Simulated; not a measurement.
**Charge state −2 of Pt_Si in Si3N4 (P6_3/m)**

How does the lattice of Si3N4 (P6_3/m) respond to Pt_Si at charge −2, and which states lie at the filling edge? The model is a cell of 126 host atoms with 1 Si taken out and 1 Pt put in.

Calculated with an electronic-structure code; plane-wave PAW DFT, PBEsol; relaxation and single points of a defect supercell at fixed charge in a uniform background.

### 1. Set-up

The cell holds 126 atoms: 53 Si, 72 N and 1 Pt. Cell: a = 13.206 Å, b = 13.206 Å, c = 8.731 Å, α = 90.0°, β = 90.0°, γ = 120.0°. It derives from Si3N4 (space group P6_3/m). Nearest the centre at fractional (0.353, 0.473, 0.583): Pt44 at 0.00 Å, N62 at 1.73 Å, N113 at 1.74 Å, N71 at 1.74 Å, N67 at 1.74 Å, Si86 at 2.91 Å, Si2 at 2.91 Å, Si56 at 3.00 Å. The cell carries charge −2.

The host's dielectric constants go in as inputs: (4.29, 4.29, 4.37) for the electrons alone, (8.29, 8.29, 8.25) with the ions, from a response run on this crystal (DFPT, PBEsol) at that run's own cell.

The cell's shortest repeat is 8.7 Å.

The total moment is held at 2 μB.

### 2. Relaxing the atoms, PBEsol

Random displacements of about 0.05 Å break the site symmetry at the start, so that the relaxation can reach a distorted minimum if there is one. Forces are taken at one point at (¼, ¼, ¼). The cell holds 2 electrons more than the neutral one, with a uniform background that keeps it neutral on the whole. The moment is locked at 2 μB to get this spin state; other moments, where tried, are runs of their own.

Input file qm2_M2.relax/input.yaml:

```yaml
crystal:
  lattice:
    - [11.43668588, 6.60297367, 0.0]
    - [-11.43668588, 6.60297367, 0.0]
    - [0.0, 0.0, 2.91025578]
  atoms:
    - { symbol: Si, position: [0.01950046, 0.80655545, 0.75] }
    - { symbol: Si, position: [0.3528338, 0.47322211, 0.75] }
    - { symbol: Si, position: [0.68616713, 0.13988878, 0.75] }
    - { symbol: Si, position: [0.21294502, 0.01950046, 0.25] }
    - { symbol: Si, position: [0.54627835, 0.68616713, 0.25] }
    - { symbol: Si, position: [0.87961168, 0.3528338, 0.25] }
    - { symbol: Si, position: [0.13988878, 0.45372165, 0.25] }
    - { symbol: Si, position: [0.47322211, 0.12038832, 0.25] }
    - { symbol: Si, position: [0.80655545, 0.78705498, 0.25] }
    - { symbol: Si, position: [0.19344455, 0.21294502, 0.75] }
    - { symbol: Si, position: [0.52677789, 0.87961168, 0.75] }
    - { symbol: Si, position: [0.86011122, 0.54627835, 0.75] }
    - { symbol: Si, position: [0.12038832, 0.6471662, 0.75] }
    - { symbol: Si, position: [0.45372165, 0.31383287, 0.75] }
    - { symbol: Si, position: [0.78705498, 0.98049954, 0.75] }
    - { symbol: Si, position: [0.31383287, 0.86011122, 0.25] }
    - { symbol: Si, position: [0.6471662, 0.52677789, 0.25] }
    - { symbol: Si, position: [0.98049954, 0.19344455, 0.25] }
    - { symbol: "N", position: [0.0, 0.66666667, 0.75] }
    - { symbol: "N", position: [0.33333333, 0.33333333, 0.75] }
    - { symbol: "N", position: [0.66666667, 0.0, 0.75] }
    - { symbol: "N", position: [0.0, 0.33333333, 0.25] }
    - { symbol: "N", position: [0.33333333, 0.0, 0.25] }
    - { symbol: "N", position: [0.66666667, 0.66666667, 0.25] }
    - { symbol: "N", position: [0.21345843, 0.45653274, 0.75] }
    - { symbol: "N", position: [0.54679176, 0.12319941, 0.75] }
    - { symbol: "N", position: [0.8801251, 0.78986608, 0.75] }
    - { symbol: "N", position: [0.09025902, 0.8801251, 0.25] }
    - { symbol: "N", position: [0.42359235, 0.54679176, 0.25] }
    - { symbol: "N", position: [0.75692569, 0.21345843, 0.25] }
    - { symbol: "N", position: [0.12319941, 0.57640765, 0.25] }
    - { symbol: "N", position: [0.45653274, 0.24307431, 0.25] }
    - { symbol: "N", position: [0.78986608, 0.90974098, 0.25] }
    - { symbol: "N", position: [0.21013392, 0.09025902, 0.75] }
    - { symbol: "N", position: [0.54346726, 0.75692569, 0.75] }
    - { symbol: "N", position: [0.87680059, 0.42359235, 0.75] }
    - { symbol: "N", position: [0.1198749, 0.21013392, 0.25] }
    - { symbol: "N", position: [0.45320824, 0.87680059, 0.25] }
    - { symbol: "N", position: [0.78654157, 0.54346726, 0.25] }
    - { symbol: "N", position: [0.24307431, 0.78654157, 0.75] }
    - { symbol: "N", position: [0.57640765, 0.45320824, 0.75] }
    - { symbol: "N", position: [0.90974098, 0.1198749, 0.75] }
  supercell: [1, 1, 3]
  defects: [{ substitution: { at: 43, symbol: Pt } }]
total_charge: -2
basis:
  ecutwfc: 420
  xc_grid: 2
hamiltonian:
  xc: pbesol
  pseudopotentials: { kind: paw, paw: { folder: soft_1 }, xc_functional: pbe }
kpoints:
  mp_grid: { grid: [1, 1, 1], shift: [0.25, 0.25, 0.25] }
magnetization:
  spin_polarized: true
  initial_magnetization: 2
  spin_locking: { lock_magnetization: hard }
scf:
  occupations: { method: fixed }
  max_iter: 80
output:
  forces: true
  charged_corrections: { epsilon: [4.29, 4.29, 4.37], static_epsilon: [8.29, 8.29, 8.25] }
relax:
  f_tol: 0.02
  max_steps: 80
  random_displacement: { amplitude: 0.05, seed: 7484 }
checkpoint:
  write: "../qm2_M2.relax.run"
  compress: false
  write_wavefunctions: true
  write_every: 100000
```

On the command line:

```console
$ dft run input.yaml --threads 4 --pin off --max-ram 15073MiB --backend cpu --events-out ev --progress --plain --runs-dir out
```

Numbers of over 12 decimals in the logs are rounded to 6 here.

Output:

```text
[... repeated set-up lines and file paths are left out, and long positions are rounded to six places ...]
Engine: dft, aarch64-unknown-linux-gnu
Pseudopotentials: kind: paw
Pseudopotential: Si, paw, valence charge 4, recommended cutoff 420 eV (normal), soft_1/Si.paw
Pseudopotential: N, paw, valence charge 5, recommended cutoff 420 eV (normal), soft_1/N.paw
Pseudopotential: Pt, paw, valence charge 18, recommended cutoff 420 eV (normal), soft_1/Pt.paw
Functional definition: PBEsol
  exchange = pbesol_x
  correlation = pbesol_c
Crystal: 126 atoms, lattice volume = 1318.628 Å³
Basis set: ecut = 420 eV, 25805 PW (Γ), exchange–correlation on 180×180×120 points (8 copies of the dense FFT grid, shifted against one another)
Bands: 423, of which v1, the nominal top of the filled ones, is band 296 counted from 1 (295 counted from 0)
Symmetry: 1 space group operations
k-points: 1
Non-local potential: Si, projectors of the file, l = 0: 2, l = 1: 2, l = 2: 1
Non-local potential: N, projectors of the file, l = 0: 2, l = 1: 2, l = 2: 1
Non-local potential: Pt, projectors of the file, l = 0: 3, l = 1: 2, l = 2: 2, l = 3: 1
PAW form: soft (Blöchl's): semilocal exchange-correlation on the pseudo side does not see the compensation charge
PAW frozen core: Si, regenerated for the run's functional, and the local potential with it (the file was generated under x = pbe(κ = 0.804, μ = 0.219515), c = pbe(β = 0.066725))
PAW frozen core: N, regenerated for the run's functional, and the local potential with it (the file was generated under x = pbe(κ = 0.804, μ = 0.219515), c = pbe(β = 0.066725))
PAW frozen core: Pt, regenerated for the run's functional, and the local potential with it (the file was generated under x = pbe(κ = 0.804, μ = 0.219515), c = pbe(β = 0.066725))
PAW one-centre angular grid: Si, 110 points (default); XC on 64 Gauss nodes
PAW one-centre angular grid: N, 110 points (default); XC on 64 Gauss nodes
PAW one-centre angular grid: Pt, 590 points (default); XC on 64 Gauss nodes
Initial density: superposition of atomic densities (chi_scale 0.1, normalization cell, long waves kept (reshape's long-wave potential 0.17 eV rms))
Starting moments: Σ|m| = 2 μB on 126 of 126 sites
Initial wavefunctions: pseudopotential atomic-orbital guess
Functional: x = pbesol(κ = 0.804, μ = 0.123457), c = pbesol(β = 0.046)
SCF iter   1: F=—  HF=-72780.915750 eV  |F-HF|=—  |Δ(HF+E_count)|=         —  Δρ=7.42e-2 (↑7.27e-2 ↓7.42e-2)  dr2=3.10e2  dr2_m=5.69e-2  M=2.000 μB ∫|m|=2.001 μB  β_m=0.30  ethr=3.10e-3  ⟨swp⟩=6.0  Hψ=3366  notcnv=0  defer=241
preconditioner: auto → Resta (q_TF=auto, 2.387 Å⁻¹)  ε∞=3.6  [insulator: Δε(μ)=0.067 eV  Ē_g=15.183 eV  n_scr=294 (ndim 8)  ℏωp=24.7 eV  f_vac=0.011  ε∞_Penn≈3.6]
spin=Collinear: Resta preconditioning applied to the charge; magnetization (m = ρ↑ − ρ↓) channel mixes plain (no charge-response kernel on spin).
SCF iter   2: F=—  HF=-72709.497732 eV  |F-HF|=—  |Δ(HF+E_count)|=    7.14e1  Δρ=3.81e-2 (↑3.80e-2 ↓3.81e-2)  dr2=7.72e1  dr2_m=4.09e-1  M=2.000 μB ∫|m|=2.023 μB  β_m=0.42  ethr=3.10e-3  ⟨swp⟩=4.0  Hψ=1481  notcnv=0  defer=248
SCF iter   3: F=—  HF=-72690.050234 eV  |F-HF|=—  |Δ(HF+E_count)|=    1.94e1  Δρ=1.88e-2 (↑1.88e-2 ↓1.68e-2)  dr2=2.28e1  dr2_m=9.14e-2  M=2.000 μB ∫|m|=2.092 μB  β_m=0.41  ethr=3.10e-3  ⟨swp⟩=4.0  Hψ=1484  notcnv=0  defer=247
SCF iter   4: F=—  HF=-72688.416788 eV  |F-HF|=—  |Δ(HF+E_count)|=    1.63e0  Δρ=1.11e-2 (↑1.11e-2 ↓1.05e-2)  dr2=4.07e0  dr2_m=5.08e-2  M=2.000 μB ∫|m|=2.040 μB  β_m=0.58  ethr=3.10e-3  ⟨swp⟩=3.0  Hψ=882  notcnv=0  defer=247
SCF iter   5: F=—  HF=-72687.935665 eV  |F-HF|=—  |Δ(HF+E_count)|=   4.81e-1  Δρ=3.61e-3 (↑3.61e-3 ↓2.88e-3)  dr2=7.30e-1  dr2_m=1.05e-2  M=2.000 μB ∫|m|=2.047 μB  β_m=0.54  ethr=6.87e-4  ⟨swp⟩=2.0  Hψ=866  notcnv=0  defer=250
SCF iter   6: F=—  HF=-72687.868322 eV  |F-HF|=—  |Δ(HF+E_count)|=   6.73e-2  Δρ=1.34e-3 (↑1.34e-3 ↓7.23e-4)  dr2=1.21e-1  dr2_m=3.45e-3  M=2.000 μB ∫|m|=2.047 μB  β_m=0.72  ethr=1.23e-4  ⟨swp⟩=2.5  Hψ=1197  notcnv=0  defer=250
SCF iter   7: F=—  HF=-72687.875852 eV  |F-HF|=—  |Δ(HF+E_count)|=   7.53e-3  Δρ=3.65e-4 (↑3.65e-4 ↓2.92e-4)  dr2=9.84e-3  dr2_m=1.89e-4  M=2.000 μB ∫|m|=2.046 μB  β_m=0.80  ethr=2.04e-5  ⟨swp⟩=3.0  Hψ=883  notcnv=0  defer=250
SCF iter   8: F=—  HF=-72687.880728 eV  |F-HF|=—  |Δ(HF+E_count)|=   4.88e-3  Δρ=2.18e-4 (↑2.18e-4 ↓1.54e-4)  dr2=2.61e-3  dr2_m=8.65e-5  M=2.000 μB ∫|m|=2.044 μB  β_m=0.81  ethr=1.66e-6  ⟨swp⟩=3.0  Hψ=1132  notcnv=0  defer=250
SCF iter   9: F=—  HF=-72687.880933 eV  |F-HF|=—  |Δ(HF+E_count)|=   2.04e-4  Δρ=1.13e-4 (↑1.13e-4 ↓7.25e-5)  dr2=6.84e-4  dr2_m=2.56e-5  M=2.000 μB ∫|m|=2.043 μB  β_m=0.79  ethr=4.41e-7  ⟨swp⟩=2.0  Hψ=1180  notcnv=0  defer=250
SCF iter  10: F=—  HF=-72687.881037 eV  |F-HF|=—  |Δ(HF+E_count)|=   1.05e-4  Δρ=4.43e-5 (↑4.43e-5 ↓3.00e-5)  dr2=1.30e-4  dr2_m=4.69e-6  M=2.000 μB ∫|m|=2.043 μB  β_m=0.80  ethr=1.16e-7  ⟨swp⟩=2.5  Hψ=1058  notcnv=0  defer=250
SCF iter  11: F=—  HF=-72687.881082 eV  |F-HF|=—  |Δ(HF+E_count)|=   4.52e-5  Δρ=1.65e-5 (↑1.65e-5 ↓1.11e-5)  dr2=1.63e-5  dr2_m=6.16e-7  M=2.000 μB ∫|m|=2.043 μB  β_m=0.80  ethr=2.19e-8  ⟨swp⟩=3.0  Hψ=1063  notcnv=0  defer=250
SCF iter  12: F=-72687.881085 eV  HF=-72687.881086 eV  |F-HF|=1.62e-6  |Δ(HF+E_count)|=   3.74e-6  Δρ=7.46e-6 (↑7.46e-6 ↓6.46e-6)  dr2=2.63e-6  dr2_m=2.74e-8  M=2.000 μB ∫|m|=2.043 μB  ethr=1.69e-9  ⟨swp⟩=4.5  Hψ=2169  notcnv=0
SCF 1 converged in 12 iterations: F = -72687.881085 eV  dr2 = 2.63e-6
  greatest PAW one-centre occupation: 1.000 electrons in one spin orbital (limit 2), on the Pt atom at site 43 (counted from 0), in its partial waves of l = 0
relax step   1: F+E_penalty+E_count = -72687.88108453 eV  Δ(F+E_penalty+E_count) = +0.000e0 eV  max|allowed force component| = 1.457e1 eV/Å  Δτ_max = 0.0000 Å  (12 SCF iters, dr2 threshold 1.00e-5 eV, accepted)
[... the SCF cycles and remarks between the steps are left out from here to the last step ...]
relax step   2: F+E_penalty+E_count = -72696.44708802 eV  Δ(F+E_penalty+E_count) = -8.566e0 eV  max|allowed force component| = 5.543e0 eV/Å  Δτ_max = 0.1992 Å  (7 SCF iters, dr2 threshold 1.00e-4 eV, accepted)
relax step   3: F+E_penalty+E_count = -72699.42094232 eV  Δ(F+E_penalty+E_count) = -2.974e0 eV  max|allowed force component| = 1.187e0 eV/Å  Δτ_max = 0.1911 Å  (7 SCF iters, dr2 threshold 1.00e-4 eV, accepted)
relax step   4: F+E_penalty+E_count = -72699.24829821 eV  Δ(F+E_penalty+E_count) = +1.726e-1 eV  max|allowed force component| = 1.650e0 eV/Å  Δτ_max = 0.2000 Å  (7 SCF iters, dr2 threshold 8.81e-5 eV, rejected (line search))
[...]
relax step  10: F+E_penalty+E_count = -72699.81425840 eV  Δ(F+E_penalty+E_count) = -2.747e-2 eV  max|allowed force component| = 5.947e-1 eV/Å  Δτ_max = 0.1110 Å  (6 SCF iters, dr2 threshold 9.87e-5 eV, accepted)
relax step  11: F+E_penalty+E_count = -72699.81886106 eV  Δ(F+E_penalty+E_count) = -4.603e-3 eV  max|allowed force component| = 4.955e-1 eV/Å  Δτ_max = 0.0083 Å  (4 SCF iters, dr2 threshold 1.00e-4 eV, accepted)
relax step  12: F+E_penalty+E_count = -72699.73461955 eV  Δ(F+E_penalty+E_count) = +8.424e-2 eV  max|allowed force component| = 8.767e-1 eV/Å  Δτ_max = 0.1912 Å  (7 SCF iters, dr2 threshold 1.00e-4 eV, rejected (line search))
relax step  13: F+E_penalty+E_count = -72699.82179338 eV  Δ(F+E_penalty+E_count) = -2.932e-3 eV  max|allowed force component| = 3.806e-1 eV/Å  Δτ_max = 0.0918 Å  (10 SCF iters, accepted)
relax step  14: F+E_penalty+E_count = -72699.84207171 eV  Δ(F+E_penalty+E_count) = -2.028e-2 eV  max|allowed force component| = 7.735e-2 eV/Å  Δτ_max = 0.0370 Å  (5 SCF iters, dr2 threshold 8.54e-5 eV, accepted)
relax step  15: F+E_penalty+E_count = -72699.84371736 eV  Δ(F+E_penalty+E_count) = -1.646e-3 eV  max|allowed force component| = 2.972e-2 eV/Å  Δτ_max = 0.0043 Å  (7 SCF iters, accepted)
SCF iter   1: F=—  HF=-72699.844575 eV  |F-HF|=—  |Δ(HF+E_count)|=         —  Δρ=1.30e-4 (↑1.01e-4 ↓1.30e-4)  dr2=4.38e-4  dr2_m=3.01e-5  M=2.000 μB ∫|m|=2.059 μB  β_m=0.30  ethr=9.66e-7  ⟨swp⟩=4.5  Hψ=1609  notcnv=0  defer=250
SCF iter   2: F=—  HF=-72699.844487 eV  |F-HF|=—  |Δ(HF+E_count)|=   8.85e-5  Δρ=9.18e-5 (↑7.08e-5 ↓9.18e-5)  dr2=2.06e-4  dr2_m=1.58e-5  M=2.000 μB ∫|m|=2.059 μB  β_m=0.62  ethr=7.39e-8  ⟨swp⟩=2.0  Hψ=868  notcnv=0  defer=244
SCF iter   3: F=—  HF=-72699.844456 eV  |F-HF|=—  |Δ(HF+E_count)|=   3.07e-5  Δρ=1.84e-5 (↑1.56e-5 ↓1.84e-5)  dr2=1.31e-5  dr2_m=3.76e-7  M=2.000 μB ∫|m|=2.059 μB  β_m=0.57  ethr=3.48e-8  ⟨swp⟩=2.0  Hψ=1193  notcnv=0  defer=244
SCF iter   4: F=—  HF=-72699.843983 eV  |F-HF|=—  |Δ(HF+E_count)|=   4.73e-4  Δρ=6.35e-6 (↑5.44e-6 ↓6.35e-6)  dr2=1.12e-6  dr2_m=6.98e-8  M=2.000 μB ∫|m|=2.059 μB  β_m=0.71  ethr=2.21e-9  ⟨swp⟩=2.0  Hψ=1192  notcnv=0  defer=244
SCF iter   5: F=—  HF=-72699.843983 eV  |F-HF|=—  |Δ(HF+E_count)|=   6.60e-8  Δρ=2.21e-6 (↑1.64e-6 ↓2.21e-6)  dr2=1.99e-7  dr2_m=9.29e-9  M=2.000 μB ∫|m|=2.059 μB  β_m=0.70  ethr=1.89e-10  ⟨swp⟩=2.0  Hψ=1192  notcnv=0  defer=244
SCF iter   6: F=-72699.843983 eV  HF=-72699.843983 eV  |F-HF|=8.92e-9  |Δ(HF+E_count)|=   4.16e-9  Δρ=8.13e-7 (↑6.80e-7 ↓8.13e-7)  dr2=3.11e-8  dr2_m=6.76e-10  M=2.000 μB ∫|m|=2.059 μB  ethr=1.69e-11  ⟨swp⟩=4.0  Hψ=2139  notcnv=0
SCF 16 converged in 6 iterations: F = -72699.843983 eV  dr2 = 3.11e-8
relax step  16: F+E_penalty+E_count = -72699.84398335 eV  Δ(F+E_penalty+E_count) = -2.660e-4 eV  max|allowed force component| = 6.605e-3 eV/Å  Δτ_max = 0.0036 Å  (6 SCF iters, accepted)
NSCF: frozen V_eff on 1 k-points
the band table was solved once a step of the walk had ended and its energy, with any forces and stress, was formed, with the checks that follow a solve (4265 applications of the Hamiltonian). They found nothing against the state; [...]
SCF converged after 6 iterations
Stability checked in part: among states of this total moment the steps that led to this state did not find it unstable. No probe was made; neither looks for a lower state of another moment (fixed_total_moment; see scf.lower_state_search)
Magnetization: 2.0000 μB (297.0000 up, 295.0000 down)
Absolute magnetization: 2.0603 μB (∫|ρ↑−ρ↓|, with the PAW one-centre terms)
Spin contamination: 0.0025 ħ² per cell (⟨S²⟩ above its minimum at these occupations)
Per-site moments (μB) at R_I (Å): [(9.950979823318383e-5, 0.712258), (0.00430891, 0.701403), (3.1594045846841e-5, 0.712124), [... 123 left out ...]
Free energy (F): -72699.843983 eV
Harris-Foulkes:  -72699.843983 eV  (|F-HF|=8.92e-9)
Internal energy: -72699.843983 eV  (E = F + TS)
E sigma→0 (E₀):  -72699.843983 eV
Fermi energy:    9.960888 (↑ 9.960888, ↓ 9.514135) eV
--- Per-component energies (eV) ---
  E_band       = 208.954821
  E_kinetic    = 12549.010397
  E_local      = -21438.206166  (includes V_loc(G=0)·N_el)
  E_nonlocal   = 3869.903457
  E_hartree    = 7766.132729
  E_xc         = -7571.571170
  E_vxc        = -8383.657919  (∫ρ·V_xc dr)
  E_paw        = -44646.864787  (= ΣΔE_a)
  E_vpaw       = -1920.419302  (= ΣTr[D̂ρ^β])
  E_aug_tail   = 0.065847  (compensation charges beyond the density's cutoff)
  E_ewald      = -23232.297152
  E_core_change = 3.982863  (= ΣΔE_core)
  E_smearing   = -0.000000  (= −TS)
  E_closure    = 0.000000  (closes the sum)
  E_deformation_potential = -32.836983  (in the stress; not in F)
  Σ components = -72699.843983   (vs F -72699.843983, Δ=0.00e0)
--- Forces (eV/Å), atoms counted from 1 ---
  atom   1  Si    -0.00128346     0.00027502    -0.00007741
  atom   2  Si     0.00197805     0.00576049     0.00190838
  [... 41 atoms left out ...]
  atom  44  Pt     0.00396463    -0.00115156    -0.00381170
  [... 2 atoms left out ...]
  atom  47  Si     0.00122785     0.00250736     0.00159036
  [... 4 atoms left out ...]
  atom  52  Si    -0.00047832     0.00343328    -0.00050393
  [... 3 atoms left out ...]
  atom  56  Si     0.00118987    -0.00042117     0.00193450
  [... 5 atoms left out ...]
  atom  62  N     -0.00630892     0.00108982    -0.00137350
  [... 4 atoms left out ...]
  atom  67  N     -0.00660451    -0.00535516    -0.00234681
  [... 3 atoms left out ...]
  atom  71  N      0.00390767    -0.00645205    -0.00371619
  [... 14 atoms left out ...]
  atom  86  Si    -0.00085399     0.00166315     0.00263030
  [... 26 atoms left out ...]
  atom 113  N      0.00364885     0.00133815     0.00296851
  [... 13 atoms left out ...]
  max |Σ_I F_I| component: 3.14e-5 eV/Å
--- Charged-cell corrections in eV (Makov–Payne, q = -2.000 e, ε = [8.290, 8.290, 8.250]) ---
  F (periodic)     = -72699.843983  (uncorrected; the corrections below are reported, never added to it)
  E_corr1          = +0.873158  (monopole, q²α_M/2ε̄L, of the cell on which ε is isotropic)
  F Makov-Payne    = -72698.970825  (F + E_corr1; no measured alignment; for a localised charge, not one spread in a band: unchecked)
  no potential alignment in this run, which stands beside a crystal: run the host's input off dft write-host-input, and read the two finished runs by dft place-levels (neither reads a slab, a wire or a sheet, whose cell leaves a vacuum)
--- Band table (eV) ---
  k-point 0 ↑: bands = ["-88.7545", "-43.1597", "-42.9186", "-42.8300", [... 415 left out ...] "17.3181", "17.3417", "17.3626", "17.4020"]
  k-point 0 ↓: bands = ["-88.2938", "-42.5948", "-42.3689", "-42.2794", [... 415 left out ...] "17.3321", "17.3520", "17.3768", "17.4099"]
--- Relaxed structure (16 steps of the walk, 14 accepted, 0 SCFs on fresh bases) ---
  F+E_penalty+E_count = -72699.84398335 eV   max|allowed force component| = 6.605e-3 eV/Å
  atoms:
    - { symbol: Si, position: [0.021006, 0.806664, 0.249519] }
    - { symbol: Si, position: [0.353672, 0.471711, 0.251448] }
    [... 41 atoms left out ...]
    - { symbol: Pt, position: [0.360386, 0.496359, 0.550009] }
    [... 2 atoms left out ...]
    - { symbol: Si, position: [0.557313, 0.691235, 0.411537] }
    [... 4 atoms left out ...]
    - { symbol: Si, position: [0.194040, 0.214196, 0.583251] }
    [... 3 atoms left out ...]
    - { symbol: Si, position: [0.453379, 0.313725, 0.581363] }
    [... 5 atoms left out ...]
    - { symbol: N, position: [0.332358, 0.324154, 0.581192] }
    [... 4 atoms left out ...]
    - { symbol: N, position: [0.190492, 0.441273, 0.590817] }
    [... 3 atoms left out ...]
    - { symbol: N, position: [0.468838, 0.548252, 0.371236] }
    [... 14 atoms left out ...]
    - { symbol: Si, position: [0.348690, 0.473879, 0.914990] }
    [... 26 atoms left out ...]
    - { symbol: N, position: [0.425240, 0.556187, 0.768985] }
    [... 13 atoms left out ...]
```

It took 18 min on 4 threads of Arm Neoverse V1, shared host; peak memory 5.7 GiB.

Step by step:

| step | energy less that of the first step (eV) | largest force component (eV/Å) |
| --- | --- | --- |
| 1 | 0.0000 | 14.5684 |
| 2 | -8.5660 | 5.5429 |
| 3 | -11.5399 | 1.1874 |
| 4 | -11.3672 | 1.6497 |
| 5 | -11.7707 | 0.6305 |
| 6 | -11.8104 | 0.1406 |
| 7 | -11.8269 | 0.1737 |
| 8 | -11.8770 | 0.3279 |
| 9 | -11.9057 | 0.3209 |
| 10 | -11.9332 | 0.5947 |
| 11 | -11.9378 | 0.4955 |
| 12 | -11.8535 | 0.8767 |
| 13 | -11.9407 | 0.3806 |
| 14 | -11.9610 | 0.0773 |
| 15 | -11.9626 | 0.0297 |
| 16 | -11.9629 | 0.0066 |

Relaxation steps 4, 12 were tried and not accepted.

The atoms that moved most (Å, from the sites as typed, ahead of the random displacement, the mean shift of all atoms taken out):

| atom | dx | dy | dz | length |
| --- | --- | --- | --- | --- |
| N71 | 0.502 | 0.309 | -0.392 | 0.708 |
| Pt44 | -0.177 | 0.203 | -0.287 | 0.394 |
| N67 | -0.087 | -0.252 | 0.070 | 0.275 |
| N113 | -0.088 | 0.074 | 0.170 | 0.205 |
| N41 | 0.140 | 0.006 | -0.036 | 0.145 |
| N66 | 0.053 | 0.131 | 0.032 | 0.145 |
| Si47 | 0.069 | 0.107 | -0.040 | 0.134 |
| N62 | 0.095 | -0.066 | -0.014 | 0.116 |

The largest force component ends at 0.0066 eV/Å, within the tolerance of 0.02 eV/Å. The energy fell by 11.96 eV, counted from the randomly displaced start.

Neighbours of Pt44 at the end:

```
atom  distance (Å)
 N71         1.994
 N67         2.014
N113         2.082
 N62         2.131
 Si2         2.623
Si47         2.856
Si49         2.925
Si89         3.043
```

[end of part 1 of 2]

[Logs are printed without paths, hosts, clocks, repeated set-up lines and the standing remarks that a program may print on its own settings, such as how far it seeks lower states.]

[Hosts, paths, dates, database ids (printed as entryN), source tags and the programs' standing remarks are cut or masked in the printed files.]

[A defect's name tells the site on which it was built; relaxed atoms can leave that site.]

[For some hosts the program warned that the k-mesh of the response run may be too coarse for force constants and the static dielectric constant; such warnings are not shown here.]
